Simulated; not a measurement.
# The complex V_O-V_Sn in SnO2 (P4_2/mnm) at charge −3, part 2 of 2

Wanted: the geometry of V_O-V_Sn at charge −3 in SnO2 (P4_2/mnm), and the states that it brings. We take a cell of 72 host atoms with 1 O and 1 Sn taken out.

Plane-wave PAW DFT, r2SCAN; relaxation and single points of a defect supercell at fixed charge in a uniform background.

So far: Set-up; Relaxing the atoms, r2SCAN.

## Step 3: Levels and charges at this geometry

Level of this step: plane-wave PAW DFT, r2SCAN; single point of a charged defect supercell on the structure relaxed with r2SCAN; PAW set soft_1.

Defect states can disperse in a cell of this size, so the energy is taken again at a 2×2×2 shifted mesh, on the relaxed structure. This run also reports how far each state near the gap is spread, and the spin density at the nuclei.

The sampling is now a 2×2×2 shifted mesh.

Input file qm3_M1.point/input.yaml:

```yaml
crystal:
  checkpoint: "../qm3_M1.relax.run"
  host: checkpoint
total_charge: -3
basis:
  ecutwfc: 500
  xc_grid: 2
hamiltonian:
  xc: r2scan
  pseudopotentials: { kind: paw, paw: { folder: soft_1 } }
kpoints:
  mp_grid: { grid: [2, 2, 2], shift: [0.5, 0.5, 0.5] }
magnetization:
  spin_polarized: true
  initial_magnetization: 1
  spin_locking: { lock_magnetization: hard }
scf:
  occupations: { method: fermi_dirac, width: 0.01 }
  max_iter: 100
output:
  forces: true
  eigenvalues: true
  charged_corrections:
    epsilon: [4.6, 4.6, 4.91]
    static_epsilon: [13.48, 13.48, 10.42]
    defect_position: [0.326486, 0.673514, 0.5]
  eigenstates: { localisation: true }
  populations: true
  efg: {}
checkpoint:
  read: "../qm3_M1.relax.run"
  write: "../qm3_M1.point.run"
  compress: false
  write_wavefunctions: false
  write_every: 100000
```

Command:

```bash
$ dft run input.yaml --threads 4 --pin off --max-ram 15073MiB --backend cpu --events-out ev --progress --plain --runs-dir out
```

Numbers of over 12 decimals in the logs are rounded to 6 here.

The log of the run:

```text
[...]
crystal.checkpoint: the structure is that of <dir>, a `relax` run, at its step 5: its result, under r2scan at a charge of -3 e; 70 atoms read, 0 with a starting moment; crystal.structure_sha256 for this input is
Sn: output.efg is read without spin–orbit coupling, which moves field gradients at and beside such atoms by some per cent and up to a factor of two; PAW files take it under magnetization.noncollinear and magnetization.spin_orbit
[...]
Crystal: 70 atoms, lattice volume = 869.415 Å³
Basis set: ecut = 500 eV, 22119 PW (Γ), exchange–correlation on 144×144×144 points (8 copies of the dense FFT grid, shifted against one another)
Bands: 374, of which v1, the nominal top of the filled ones, is band 304 counted from 1 (303 counted from 0)
Symmetry: 1 space group operations
[...]
k-points: 4 of 8 (time reversal used)
[...]
Stability of the state it starts from, as read at its close in the collinear treatment: not read, because the mixer in use, unlike msr1, does not test its closes by its own steps (another_mixer); its run was given moments
Starting moments: Σ|m| = 1 μB on 70 of 70 sites; this step starts from the density that it was given
[...]
SCF iter   7: F=-165584.964336 eV  HF=-165584.964336 eV  |F-HF|=9.69e-9  |Δ(HF+E_count)|=   1.07e-7  Δρ=1.12e-6 (↑1.05e-6 ↓1.12e-6)  dr2=2.74e-8  dr2_τ=4.03e-10  dr2_m=5.33e-10  M=1.000 μB ∫|m|=1.099 μB  ethr=1.65e-11  ⟨swp⟩=4.8  Hψ=10172  notcnv=0
SCF 1 converged in 7 iterations: F = -165584.964336 eV  dr2 = 2.74e-8
[...]
this state was not tested for a lower state beside it, because the mixer in use, unlike msr1, does not test its closes by its own steps (another_mixer; see scf.mixing.algorithm and scf.lower_state_search)
SCF converged after 7 iterations
Magnetization: 1.0000 μB (304.0000 up, 303.0000 down)
Absolute magnetization: 1.1076 μB (∫|ρ↑−ρ↓|, with the PAW one-centre terms)
[...]
Per-site moments (μB) at R_I (Å): [(0.00213735, 0.840684), (0.000268591, 0.843027), (0.0021497, 0.840684), [... 67 left out ...]
Free energy (F): -165584.964336 eV
[...]
Internal energy: -165584.964336 eV  (E = F + TS)
E sigma→0 (E₀):  -165584.964336 eV
Fermi energy:    10.217566 (↑ 10.676167, ↓ 9.742626) eV
[...]
--- Forces (eV/Å), atoms counted from 1 ---
  atom   1  Sn     0.00531597    -0.00168421    -0.01272737
  atom   2  Sn    -0.00115986     0.00175967    -0.00222724
  [... 16 atoms left out ...]
  atom  19  Sn     0.00137365     0.00488881    -0.00158198
  [... 2 atoms left out ...]
  atom  22  O     -0.01323878     0.00036262     0.00058421
  [... 3 atoms left out ...]
  atom  26  O     -0.00442532     0.00377563    -0.00108057
  atom  27  O      0.00871542    -0.00021723     0.00138972
  atom  28  O     -0.01173068    -0.00474817    -0.00348295
  atom  29  Sn    -0.00599720    -0.00072357     0.00116924
  [... 3 atoms left out ...]
  atom  33  O      0.00028334     0.00377432     0.00550248
  atom  34  O      0.00898152    -0.00271913     0.00170460
  [... 25 atoms left out ...]
  atom  60  Sn     0.01159824    -0.00590137    -0.02553936
  [... 5 atoms left out ...]
  atom  66  Sn     0.00614365    -0.01179936     0.02638448
  [... 4 atoms left out ...]
  max |Σ_I F_I| component: 9.62e-4 eV/Å
--- PAW observables at the nuclei: V_zz in 10²¹ V/m², potentials from the cell's mean, atoms counted from 1 ---
  [... 36 lines on atoms farther from the defect left out ...]
  atom  19  Sn V_zz =    +9.273012   η = 0.4183   by run symmetry: allowed
            electrostatic potential = -8175.079159 V   contact ρ = 1310747.881414 e/Å³   contact ρ_s (e/Å³): all electrons +0.185287, valence +0.181781
  [... 4 lines on atoms farther from the defect left out ...]
  atom  22  O  V_zz =   -10.346371   η = 0.2292   by run symmetry: allowed
[...]
atom  26  O  V_zz =    +9.576637   η = 0.8659   by run symmetry: allowed
[...]
atom  27  O  V_zz =   +11.457655   η = 0.3919   by run symmetry: allowed
[...]
atom  28  O  V_zz =   +11.443132   η = 0.4003   by run symmetry: allowed
[...]
atom  29  Sn V_zz =    +9.275065   η = 0.4101   by run symmetry: allowed
[...]
atom  33  O  V_zz =   +11.430081   η = 0.4015   by run symmetry: allowed
[...]
atom  34  O  V_zz =   +11.441356   η = 0.3948   by run symmetry: allowed
[...]
atom  60  Sn V_zz =   +12.343649   η = 0.3184   by run symmetry: allowed
[...]
atom  66  Sn V_zz =   +12.321951   η = 0.3175   by run symmetry: allowed
[...]
F Makov-Payne    = n/a  (the rows are of the electrons' constant alone; dft place-levels tells what screens the charge)
[...]
--- Band table (eV; the first three rows and the last of 8) ---
[...]
[... further k-points left out ...]
--- Löwdin populations: 70 sites ---
  site symbol       q [e]    m [muB]
     0     Sn     12.1734     0.0070
     1     Sn     12.1718     0.0011
  [... 16 atoms left out ...]
    18     Sn     12.1789     0.0002
  [... 2 atoms left out ...]
    21      O      6.8682     0.0229
  [... 3 atoms left out ...]
    25      O      6.8556     0.0075
    26      O      6.9016     0.0062
    27      O      6.9015     0.0062
    28     Sn     12.1790     0.0002
  [... 3 atoms left out ...]
    32      O      6.9013     0.0063
    33      O      6.9013     0.0063
  [... 25 atoms left out ...]
    59     Sn     12.3662     0.2386
  [... 5 atoms left out ...]
    65     Sn     12.3670     0.2396
  [... 4 atoms left out ...]
  spilling = 0.005295 (of n_electrons = 607.000000)
```

It took 5.1 min on 4 threads of Arm Neoverse V2, shared host; peak memory 7.8 GiB.

Under r2SCAN at a 2×2×2 shifted mesh the largest force component on this structure is 0.03 eV/Å.

States next to the filling edge at the first k-point, on the run's own zero (eigenstates.tsv). The participation number counts the atoms that a state is spread over, of 70; bands count from 0.

```tsv
spin	band	energy (eV)	occupation	participation	largest share on	share
down	297	8.488	1.00	9.1	O33	0.16
down	298	8.562	1.00	6.8	O27	0.20
down	299	8.650	1.00	6.1	O27	0.22
down	300	8.705	1.00	8.4	O26	0.22
down	301	8.801	1.00	7.4	O28	0.19
down	302	8.865	1.00	7.2	O33	0.18
down	303	10.634	0.00	16.5	Sn66	0.15
down	304	11.757	0.00	42.6	Sn66	0.07
down	305	12.434	0.00	17.5	Sn60	0.14
down	306	12.901	0.00	48.1	Sn20	0.04
down	307	13.174	0.00	46.5	Sn2	0.05
up	298	8.550	1.00	6.8	O27	0.20
up	299	8.631	1.00	6.1	O27	0.22
up	300	8.691	1.00	8.4	O26	0.22
up	301	8.788	1.00	7.5	O28	0.18
up	302	8.854	1.00	7.1	O33	0.19
up	303	9.822	1.00	10.4	Sn66	0.19
up	304	11.528	0.00	55.9	Sn66	0.05
up	305	12.105	0.00	12.7	Sn60	0.18
up	306	12.878	0.00	47.7	Sn41	0.04
up	307	13.056	0.00	49.1	Sn60	0.04
up	308	13.161	0.00	57.9	Sn59	0.04
```

Under r2SCAN at the first k-point of a 2×2×2 shifted mesh, the highest filled state is spin up, spread over 10 of 70 atoms, and the lowest empty one, 0.81 eV above it, is spin down, spread over 16 of 70 atoms.

Löwdin populations of the atoms near the centre, and their excess over far atoms of the same element, which can also hold differences between inequivalent host sites (the log counts sites from 0):

```tsv
atom	distance from the centre (Å)	electrons	excess
O28	2.39	6.901	0.022
O27	2.39	6.902	0.022
O33	2.39	6.901	0.021
O34	2.39	6.901	0.021
Sn60	2.82	12.366	0.188
Sn66	2.82	12.367	0.189
O26	3.14	6.856	-0.024
Sn19	3.28	12.179	0.001
```

The largest moments in the atoms' spheres: O43 0.10, Sn66 0.04, Sn60 0.04, O69 0.03, O18 0.03, O12 0.03 μB.

Isotropic hyperfine couplings from the contact spin densities (Fermi contact term with core polarisation, no dipolar part), the largest:

```tsv
atom	isotope	distance from the centre (Å)	contact spin density (e/Å³)	A (MHz)
Sn66	119Sn	2.82	18.4	-4572.6
Sn60	119Sn	2.82	18.3	-4546.2
Sn41	119Sn	5.70	3.49	-867.9
Sn54	119Sn	5.35	1.14	-283.0
Sn13	119Sn	5.20	1.12	-277.3
Sn53	119Sn	5.20	1.11	-276.8
Sn65	119Sn	5.20	1.11	-276.4
Sn1	119Sn	5.20	1.11	-275.8
O43	17O	3.61	1.86	-167.1
Sn59	119Sn	4.13	0.552	-137.1
```

From the caveats of place-levels on the r2SCAN run of this state at a 2×2×2 shifted mesh, each cut to its opening words:

- charge −3 (1 μB): it parts from the run at its places by a charge that spreads by about 2.3 Å along one vector (1.6 Å or more is wide), by its potential at epsilon [4.6, 4.6, [...]
- charge −3 (1 μB): a band-filling correction moves a carrier to the host's band edge, which changes its energy by -0.330 eV
- charge −3 (1 μB): its alignment with the host at atomic sites is doubtful: the mean over the far sites moves by -0.0589 eV from their farther parts to their nearer, more than [...]
- charge −3 (1 μB): its displacements don't fall off away from the defect: farther atoms stand 0.021 Å off the host's places
- charge −3 (1 μB): flagged: stability check not made

## Step 4: What came out

```json
{
 "charge": "−3",
 "total moment": "1.00 μB, locked in the input",
 "energy gained in the first finished relaxation of this state as set up": "4.36 eV, from the randomly displaced start",
 "largest displacement from the ideal sites": "0.18 Å",
 "atoms nearest to the centre": "O 2.39, O 2.39, O 2.39, O 2.39, Sn 2.82, Sn 2.82 Å",
 "highest filled state at the first k-point": "spin up, spread over 10 of 70 atoms",
 "lowest empty state at the first k-point": "0.81 eV above it, spin down, spread over 16 of 70 atoms"
}
```

What this shows: At charge −3 the cell relaxes by 4.36 eV from its start (a figure that depends in part on that start) in its first finished relaxation; after the last one (r2SCAN) atoms stand up to 0.18 Å from the ideal sites; at the first k-point the highest filled state is spread over 10 of 70 atoms and the lowest empty one lies 0.81 eV above it. place-levels (r2SCAN) holds charge −3 at 1 μB, and puts (−2/−3) at 2.37 eV (with band filling) above the valence top, with a gap of 1.80 eV. The energy fell by 4.362 eV from the randomly displaced start; against the sites as typed, O28 ends farthest off, by 0.18 Å, once the mean shift is taken out. Against a neutral run at the same places, place-levels reads the difference in charge as wide (2.32 Å where it is widest against the cell, wide from 1.65 Å); the carrier so read can be that of either run. Under r2SCAN at a 2×2×2 shifted mesh, the place-levels run that reads this state adds a band-filling term of -0.33 eV, which it does where it finds carriers beyond a band edge of the host. Under r2SCAN the spin or a carrier reads as spread out; as far as it is, those hyperfine couplings shrink as the cell grows and aren't those of a centre alone. Limits: r2SCAN makes the gap too small and tends to spread out bound carriers; spin–orbit coupling, which can matter with heavy atoms, is left out.

[Logs are printed without paths, hosts, clocks, repeated set-up lines and the standing remarks that a program may print on its own settings, such as how far it seeks lower states.]

[Hosts, paths, dates, database ids (printed as entryN), source tags and the programs' standing remarks are cut or masked in the printed files.]

[A defect's name tells the site on which it was built; relaxed atoms can leave that site.]

[For some hosts the program warned that the k-mesh of the response run may be too coarse for force constants and the static dielectric constant; such warnings are not shown here.]
